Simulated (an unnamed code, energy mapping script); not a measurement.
# Spin model of CrCl3 monolayer from collinear orders, part 2 of 2

How strongly do the moments of CrCl3 monolayer couple under PBE+U (2.45 eV)? The plan is to run several orders and fit a Heisenberg model.

PBE with U = 2.45 eV on Cr d, ortho-atomic projectors; plane waves, U on orthogonalised atomic orbitals unless named otherwise, collinear spin, no spin–orbit coupling.

So far. Step 7 (Compensated +−−+ start in cell B (16 atoms)): The run ends antiferromagnetic, 12.88 meV a magnetic atom above the parallel order of its cell. Step 8 (Order 5: compensated +−+−, cell B of 16 atoms): The run ends antiferromagnetic, 6.79 meV a magnetic atom above the parallel order of its cell.

### Step 9. Uncompensated +++− start in cell B (16 atoms)

This order reverses 1.5 of the 3 neighbours at 3.46 Å, 2 of the 6 neighbours at 6.00 Å and 1.5 of the 3 neighbours at 6.92 Å, counted for an average magnetic atom.

File input.yaml:

```yaml
crystal:
  lattice:
    - [5.996021774, -3.0098e-05, 0.0]
    - [-5.987804, 10.390154558, 0.0]
    - [0.0, 0.0, 17.680622]
  atoms:
    - { symbol: Cr, position: [0.48118025, 0.074542875, 0.500001], spin: 3.0 }
    - { symbol: Cr, position: [0.48118025, 0.574542875, 0.500001], spin: 3.0 }
    - { symbol: Cl, position: [0.814605, 0.0858015, 0.575459] }
    - { symbol: Cl, position: [0.814605, 0.5858015, 0.575459] }
    - { symbol: Cl, position: [0.458663, 0.4078305, 0.424543] }
    - { symbol: Cl, position: [0.458663, 0.9078305, 0.424543] }
    - { symbol: Cl, position: [0.4575795, 0.22945575, 0.575808] }
    - { symbol: Cl, position: [0.4575795, 0.72945575, 0.575808] }
    - { symbol: Cl, position: [0.1713545, 0.08634325, 0.424194] }
    - { symbol: Cl, position: [0.1713545, 0.58634325, 0.424194] }
    - { symbol: Cl, position: [0.170271, 0.4079685, 0.575459] }
    - { symbol: Cl, position: [0.170271, 0.9079685, 0.575459] }
    - { symbol: Cl, position: [0.814329, 0.2299975, 0.424543] }
    - { symbol: Cl, position: [0.814329, 0.7299975, 0.424543] }
    - { symbol: Cr, position: [0.14775375, 0.241256125, 0.500001], spin: 3.0 }
    - { symbol: Cr, position: [0.14775375, 0.741256125, 0.500001], spin: -3.0 }
magnetization:
  spin_polarized: true
kpoints:
  mp_grid: { grid: [5, 3, 1] }
hamiltonian:
  xc: pbe
  hubbard:
    sites:
      - { species: Cr, l: d, u_eff: 2.45 }
      - { site: 0, l: d, u_eff: 2.45, starting_ns: [{ spin: up, occupation_matrix: cr1_major }, { spin: down, occupation_matrix: cr1_minor }] }
      - { site: 1, l: d, u_eff: 2.45, starting_ns: [{ spin: up, occupation_matrix: cr1_major }, { spin: down, occupation_matrix: cr1_minor }] }
      - { site: 14, l: d, u_eff: 2.45, starting_ns: [{ spin: up, occupation_matrix: cr8_major }, { spin: down, occupation_matrix: cr8_minor }] }
      - { site: 15, l: d, u_eff: 2.45, starting_ns: [{ spin: up, occupation_matrix: cr8_minor }, { spin: down, occupation_matrix: cr8_major }] }
    projectors: ortho-atomic
    occupation_matrices:
      cr1_major:
        matrix:
          - [0.986, 0.0, 0.001, 0.0, 0.0]
          - [0.0, 0.599, 0.001, 0.272, -0.001]
          - [0.001, 0.001, 0.599, 0.0, -0.273]
          - [0.0, 0.272, 0.0, 0.797, 0.001]
          - [0.0, -0.001, -0.273, 0.001, 0.796]
      cr1_minor:
        matrix:
          - [0.072, 0.0, 0.0, 0.0, 0.0]
          - [0.0, 0.194, 0.0, -0.082, 0.0]
          - [0.0, 0.0, 0.193, 0.0, 0.082]
          - [0.0, -0.082, 0.0, 0.137, 0.0]
          - [0.0, 0.0, 0.082, 0.0, 0.138]
      cr8_major:
        matrix:
          - [0.986, 0.0, 0.001, 0.0, 0.0]
          - [0.0, 0.599, 0.001, 0.272, -0.001]
          - [0.001, 0.001, 0.599, 0.0, -0.273]
          - [0.0, 0.272, 0.0, 0.797, 0.001]
          - [0.0, -0.001, -0.273, 0.001, 0.796]
      cr8_minor:
        matrix:
          - [0.072, 0.0, 0.0, 0.0, 0.0]
          - [0.0, 0.194, 0.0, -0.082, 0.0]
          - [0.0, 0.0, 0.193, 0.0, 0.082]
          - [0.0, -0.082, 0.0, 0.137, 0.0]
          - [0.0, 0.0, 0.082, 0.0, 0.138]
scf:
  occupations: { method: fermi_dirac, width: 0.04 }
output:
  eigenvalues: true
```

The run is started by

```console
dft run input.yaml --threads 4 --pin off --max-ram 8192MiB --backend cpu --events-out ev --progress --plain --runs-dir out
```

Wall time 1.7 min (4 threads of Arm Neoverse V1, shared host); peak memory 2.9 GiB.

The run ends ferrimagnetic, 9.04 meV a magnetic atom above the parallel order of its cell.

### Step 10. Mapping onto a Heisenberg model

Each energy difference is a sum of couplings weighted by the pairs that the order reverses. A few near shells are fitted to the differences by least squares. Energies are those extrapolated to zero occupation width, not the free energies F.

Energies from the parallel order of the same cell:

```tsv
order	atoms	energy (meV a magnetic atom)	moments (μB)	moments kept as typed	opposed neighbours at 3.46, 6.00, 6.92 Å
parallel in cell A	8	0.00	2.76	yes	0, 0, 0
compensated +− in cell A	8	16.48	2.73	yes	3, 0, 3
parallel in cell B	16	0.00	2.76	yes	0, 0, 0
compensated +−−+ in cell B	16	12.88	2.74	yes	2, 4, 0
compensated +−+− in cell B	16	6.79	2.75	yes	1, 4, 3
uncompensated +++− in cell B	16	9.04	2.73 to 2.76	yes	1.5, 2, 1.5
```

The Heisenberg fit (each pair counts twice, positive J is ferromagnetic):

```tsv
pair	distance (Å)	neighbours	J (meV)
Cr–Cr	3.46	3	2.82
Cr–Cr	6.00	6	0.199
Cr–Cr	6.92	3	-0.0738
```

These orders cannot tell some unfitted shells from fitted ones: the value at 3.46 Å holds J(3.46) + 2 J(9.16); other unfitted shells add to the values wholly or in part.

Limits of this fit: couplings between layers, chains or clusters are absent from the fit or under 2 % of the largest, so temperatures below mark short-range order.

In mean field these couplings order at 73 K.

### Step 11. Monte Carlo

Mean field ignores fluctuations and overstates the ordering temperature, so the model is also sampled. The heat capacity peaks where order sets in.

Classical unit spins with these couplings on 22×22×1 copies of a cell that holds the lowest order (968 spins), heat-bath sweeps, cooled from random directions, 1149 sweeps to settle and 3449 measured at each temperature, averaged over 4 runs.

```tsv
T (K)	heat capacity (k_B a spin)
8.76	1.05
15.0	1.11
24.3	1.21
30.5	1.46
33.6	1.68
36.8	1.61
46.1	1.21
52.3	0.90
58.5	0.74
64.7	0.59
74.1	0.44
80.3	0.37
```

The smoothed heat capacity has a broad peak at 35.1 K. An isotropic layer has no long-range order above 0 K, so no order parameter is shown.

### Step 12. Results

```
lowest order tried                                              : parallel
largest fitted value (a combination of shells), Cr–Cr at 3.46 Å : 2.82 meV
ordering temperature, mean field                                : 73 K
heat-capacity peak, Monte Carlo                                 : 35.1 K
```

Of the orders tried, CrCl3 monolayer prefers parallel moments under PBE+U (2.45 eV). The largest fitted value is 2.8 meV, at 3.46 Å. It is a combination of shells that these orders cannot split, so neither its size nor its sign can be laid on that pair alone. The 4 differences hold only 3 independent equations for a pair model, so the fit of 3 couplings has none to spare and its small miss tests the pair form alone. In the fitted orders moments change by up to 1.3 % against the parallel run of the same cell, so their size stays put. The fitted couplings above 2 % of the largest link the moments within layers only, where isotropic couplings give no order above 0 K. The peak at 35.1 K marks where short-range order sets in on this finite lattice; real ordering needs anisotropy.

[Logs and program files are shortened in this print: banners, set-up blocks, solver, clock and traceback lines can be left out without a mark of their own.]

[Logs are printed without paths, hosts, clocks, repeated set-up lines and the standing remarks that a program may print on its own settings, such as how far it seeks lower states.]

[Hosts, paths, dates, database ids (printed as entryN), source tags and the programs' standing remarks are cut or masked in the printed files.]

[Where a cell is said to come from a database of computed structures, the database is the Materials Project.]
